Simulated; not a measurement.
# The (001) face of hcp Mg (6-atom slab): surface electronic structure, part 2 of 2

Wanted: the bands by layer, the work function or ionisation potential, and valence spectra of the (001) face of hcp Mg (6-atom slab).

From the literature, measured:
- Work function, clean Mg(0001) work function: 3.84 eV (clean Mg surface, quoted literature value; literature value quoted for comparison; surface orientation of the measured sample not stated explicitly). Quoted in “O adsorption and incipient oxidation of the Mg(0001) surface”, 2003, arxiv:cond-mat/0307038.
- Relaxation, expansion of first interlayer distance relative to bulk spacing: 1.7 % (clean Mg(0001), quoted literature value; literature value quoted for comparison; temperature not stated). Quoted in “O adsorption and incipient oxidation of the Mg(0001) surface”, 2003, arxiv:cond-mat/0307038.

DFT, PBEsol, plane-wave PAW, default files, scalar-relativistic.

So far, work function, upper face (eV): step 3 (relaxation) 3.77.

**4. Layer-resolved bands, DOS and potential (continued)**

The DOS has structure finer than the step of the table below, so its rows give means over 0.5 eV, whole bins alone (the curve runs from -8.57 to 2.42 eV). Peaks (eV: height): total -3.08: 2.71, -1.98: 3.00, -1.18: 3.10, -0.07: 3.57, 1.02: 3.95, 1.43: 3.53, 1.93: 4.23; Mg 3s -4.67: 1.86, -3.88: 2.14, -3.08: 2.44, -2.67: 1.97, -1.98: 2.35, -1.57: 1.78, -1.18: 1.77; Mg 3p* -0.78: 1.92, -0.07: 2.58, 1.02: 2.89, 1.43: 2.86, 1.93: 3.32.

* holds the states left over by the projection beside any projected weight of its own. The DOS by E, zero at the Fermi level; means over each step; values in states/eV/cell:

```csv
E (eV),total,Mg 3s,Mg 3p*
-7.5,0,0,0
-7.0,0.0346,0.0346,5.1e-5
-6.5,0.428,0.427,0.00109
-6.0,0.765,0.762,0.00382
-5.5,1.01,0.997,0.0101
-5.0,1.20,1.18,0.0195
-4.5,1.45,1.41,0.0396
-4.0,1.77,1.69,0.0773
-3.5,1.50,1.39,0.105
-3.0,2.22,1.98,0.233
-2.5,1.80,1.51,0.288
-2.0,2.49,1.95,0.541
-1.5,2.38,1.58,0.803
-1.0,2.86,1.34,1.52
-0.5,2.42,0.817,1.61
0.0,3.07,0.965,2.11
0.5,2.26,0.771,1.49
1.0,3.36,0.868,2.49
1.5,3.22,0.621,2.59
2.0,3.26,0.582,2.67
```

This run's widths, added to any smearing of the DOS itself: Gaussian 0.3 eV, Lorentzian 0.1 eV. The intensity by binding energy, zero at the Fermi level; values in % of the maximum within 13 eV:

```csv
binding energy (eV),21.2 eV,60 eV,1486.7 eV,5414.7 eV,5950 eV
-1.0,0.999,1.19,0.900,0.869,0.868
-0.5,2.32,2.94,2.00,1.90,1.90
0.0,33.9,47.6,26.9,24.8,24.7
0.5,53.6,69.6,45.1,42.5,42.5
1.0,77.2,92.7,69.5,67.1,67.0
1.5,84.1,88.1,81.8,81.1,81.1
2.0,98.8,98.5,98.8,98.8,98.8
2.5,75.7,73.8,76.5,76.7,76.7
3.0,95.0,89.8,97.4,98.1,98.1
3.5,71.4,67.2,73.4,73.9,73.9
4.0,80.9,72.9,84.2,85.2,85.2
4.5,66.8,60.7,69.5,70.3,70.3
5.0,55.8,47.8,58.9,59.8,59.8
5.5,47.5,41.1,50.1,50.8,50.8
6.0,34.3,28.2,36.5,37.2,37.2
6.5,19.2,14.8,20.8,21.2,21.3
7.0,2.93,2.29,3.15,3.21,3.21
7.5,0.776,0.673,0.814,0.824,0.825
8.0,0.490,0.437,0.509,0.515,0.515
8.5,0.355,0.322,0.367,0.370,0.370
```

Maxima picked by a test of local sharpness, so broad peaks and shoulders can be missing; peaks within 0.45 eV of a curve's cut are left out. Valence peaks, by row:

```csv
photon energy (eV),binding energy (eV),height (% of the maximum within 13 eV),main shell,its share (%)
21.2,4.65,70.82,Mg 3s,99.44
21.2,3.9,83.88,Mg 3s,98.93
21.2,3.05,96.82,Mg 3s,97.68
21.2,2.05,100,Mg 3s,94.73
21.2,1.25,85.39,Mg 3s,87.73
21.2,0.25,52.08,Mg 3s,66.95
60,4.65,64.25,Mg 3s,98.5
60,3.9,76.51,Mg 3s,97.16
60,3.05,91.4,Mg 3s,94.09
60,2.05,100,Mg 3s,87.29
60,1.15,95.96,Mg 3s,69.7
60,0.25,72.71,Mg 3p*,57.06
1487,4.65,73.75,Mg 3s,99.84
1487,3.9,87.13,Mg 3s,99.7
1487,3.05,99.29,Mg 3s,99.34
1487,2.05,100,Mg 3s,98.46
5415,4.65,74.6,Mg 3s,99.96
5415,3.9,88.06,Mg 3s,99.92
5415,3.05,100,Mg 3s,99.82
5415,2.05,99.97,Mg 3s,99.59
5950,4.65,74.61,Mg 3s,99.96
5950,3.9,88.07,Mg 3s,99.93
5950,3.05,100,Mg 3s,99.84
5950,2.05,99.95,Mg 3s,99.62
```

The planar mean, electrostatic potential oscillates, so the rows of the table below give means over windows of 2.54 Å about each position, cut where the curve ends. Its maxima inside the range that stand out by 2 % of the span (Å: eV): 9.4: 0.970, 11.9: 0.899, 14.5: 1.07, 17.1: 0.899, 19.6: 0.970. Its minima: 8.1: -11.6, 10.6: -11.6, 13.2: -11.8, 15.8: -11.8, 18.4: -11.6, 20.9: -11.6.

From the Fermi level. The planar mean, electrostatic potential by z; means over each step:

```csv
z (Å),"planar mean, electrostatic potential (eV)"
1.27,3.77
3.81,3.76
6.35,1.74
8.89,-4.01
11.43,-4.16
13.97,-4.00
16.51,-4.18
19.05,-4.04
21.59,-3.46
24.13,3.67
26.67,3.77
```

The intensity, Mg L2,3 has structure finer than the step of the table below, so its rows give means over 0.25 eV, whole bins alone (the curve runs from -8.57 to 1.43 eV). Peaks (eV: height): -4.675: 73.5, -3.875: 85.0, -3.075: 98.5, -2.075: 95.8.

Shapes are the site's partial DOS without matrix elements, which overweights lines from ligand s bands. Intensity, Mg L2,3 against emission energy less the core level's binding energy, zero at the Fermi level; means over each step:

emission energy less the core level's binding energy (eV), intensity, Mg L2,3 (% of the unpolarised maximum) and a bar:
```
    -7.50        0.0 
    -7.25        0.0 
    -7.00        0.9 
    -6.75        8.3 ###
    -6.50       17.6 ######
    -6.25       29.1 ##########
    -6.00       31.2 ##########
    -5.75       41.4 ##############
    -5.50       44.0 ##############
    -5.25       50.6 #################
    -5.00       50.7 #################
    -4.75       63.9 #####################
    -4.50       61.4 ####################
    -4.25       58.1 ###################
    -4.00       77.9 #########################
    -3.75       71.6 #######################
    -3.50       60.9 ####################
    -3.25       78.1 ##########################
    -3.00       89.1 #############################
    -2.75       77.8 #########################
    -2.50       62.8 #####################
    -2.25       75.3 #########################
    -2.00       91.7 ##############################
    -1.75       71.1 #######################
    -1.50       70.7 #######################
    -1.25       70.4 #######################
    -1.00       57.7 ###################
    -0.75       47.1 ###############
    -0.50       34.6 ###########
    -0.25       33.1 ###########
     0.00       21.7 #######
     0.25        1.3 
     0.50        0.0 
     0.75        0.0 
     1.00        0.0
```

Window up to 2.4 eV. Shell moments, by row:

```csv
element,shell,occupied states an atom,centre of occupied part (eV),rms width of occupied part (eV),centre up to the window's top (eV),rms width up to the window's top (eV)
Mg,3s,1.461,-3.127,1.662,-2.418,2.204
Mg,3p*,0.5389,-1.106,0.9735,0.5081,1.445
```

Recipe: projected DOS times atomic cross section and asymmetry factor (unpolarised light, 90° from the beam), occupied states only, Fermi edge at 300 K, a Lorentzian width of 0.1 eV growing by 0 eV per eV of binding energy, and a resolution of 0.3 eV. Each atom is damped by exp[−depth/(λ cos θ)], θ = 30° from the normal, λ from the universal curve. Curves are cut 10 eV under the photon energy, above any shell that the free atom's threshold puts out of reach, or at the lower edge of the window: 8.6 eV at 21.2 eV, 8.6 eV at 60 eV, 8.6 eV at 1486.7 eV, 8.6 eV at 5414.7 eV and 8.6 eV at 5950 eV. A star in tables and legends marks shells that hold the states left over by the projection (26.9 % of the filled ones), a stand-in for orbitals that the files don't project on. Matrix elements of the solid and inelastic losses aren't modelled, nor non-dipole terms, which matter above 3 keV.

How the area divides among the shells (%):

```csv
shell,21.2 eV,60 eV,1486.7 eV,5414.7 eV,5950 eV
Mg 3s,93.0,83.2,98.0,99.4,99.5
Mg 3p*,7.0,16.8,2.0,0.6,0.5
```

Cross sections used, in Mb an electron:

```csv
shell,21.2 eV,60 eV,1486.7 eV,5414.7 eV,5950 eV
Mg 3s,0.12,0.058,1.8e-4,6.3e-6,4.8e-6
Mg 3p*,0.039,0.035,1.3e-5,1.3e-7,9.1e-8
```

Regions along c: top from 19.7 to 25.0 Å, middle from 13.2 to 15.8 Å. The middle region lies between layers and holds no atom.

States with weight above 0.08 nearest the zero at K of the zone, within the window kept, -6.7 to 2.7 eV (levels that the program groups as degenerate share a row):

```csv
E (eV),"weight, total","weight, top","weight, middle"
-0.48,1.00,0.05,0.29
-0.47,2.00,0.08,0.59
-0.14,2.00,0.20,0.15
-0.12,1.00,0.15,0.03
0.41,2.00,0.60,0.30
0.49,1.00,0.24,0.24
1.27,1.00,0.25,0.08
1.89,2.00,0.35,0.27
2.33,1.00,0.20,0.18
```

States with weight above 0.08 nearest the zero at Γ of the zone, within the window kept, -6.7 to 2.7 eV (levels that the program groups as degenerate share a row):

```csv
E (eV),"weight, total","weight, top","weight, middle"
-6.74,1.00,0.04,0.30
-6.35,1.00,0.14,0.02
-5.68,1.00,0.23,0.26
-4.82,1.00,0.24,0.07
-3.67,1.00,0.20,0.21
-2.31,1.00,0.22,0.11
-1.12,1.00,0.23,0.12
0.59,1.00,0.24,0.16
2.06,1.00,0.28,0.07
```

States with weight above 0.08 nearest the zero at M of the zone, within the window kept, -6.7 to 2.7 eV (levels that the program groups as degenerate share a row):

```csv
E (eV),"weight, total","weight, top","weight, middle"
-2.00,1.00,0.04,0.29
-1.99,1.00,0.04,0.30
-1.64,1.00,0.13,0.04
-1.61,1.00,0.13,0.04
-1.05,1.00,0.26,0.21
-1.00,1.00,0.25,0.22
-0.05,1.00,0.22,0.11
0.04,1.00,0.21,0.09
0.99,1.00,0.20,0.20
1.11,1.00,0.19,0.23
```

The largest force component on a free atom is 0.014 eV/Å, so the atoms are at rest for these settings too. At the Fermi level the DOS is 3.55 states/eV a cell.

**5. Summary of results**

```json
{"work function": "3.77 eV"}
```

The Fermi level of the (001) face of hcp Mg (6-atom slab) lies 3.77 eV below the vacuum. These regions are too coarse for a count of the upper face's surface states. Against experiment, the work function is 3.77 eV here and 3.84 eV measured (quoted in “O adsorption and incipient oxidation of the Mg(0001) surface”, 2003, arxiv:cond-mat/0307038), 0.07 eV lower in the calculation. Small or evenly spaced maxima in the DOS and spectra can be ripples of the k-mesh or the slab's few quantum-well levels. The slab's own atoms span 12.9 Å, so bulk bands appear as a few quantum-well levels, and states of the two faces can mix.

Run times and hardware (PBEsol, Mg, cutoff 420 eV), all on 4 threads of Arm Neoverse V1, shared host:

| run | atoms | k-mesh | dense mesh | wall time |
| --- | --- | --- | --- | --- |
| SCF, fields at the nuclei and DOS | 2 | 18×18×8 | 18×18×12 | 3.8 s |
| relaxation of atoms | 6 | 12×12×1 | – | 4.4 s |
| SCF, states at listed k-points, fields at the nuclei and DOS | 6 | 12×12×1 | – | 6.6 s |

[Logs are printed without paths, hosts, clocks, repeated set-up lines and the standing remarks that a program may print on its own settings, such as how far it seeks lower states.]

[Hosts, paths, dates, database ids (printed as entryN), source tags and the programs' standing remarks are cut or masked in the printed files.]

[Maps of the electrostatic potential energy from the program leave out the sawtooth potential of an applied field or a dipole correction, so their vacuum need not be flat; work functions include it.]
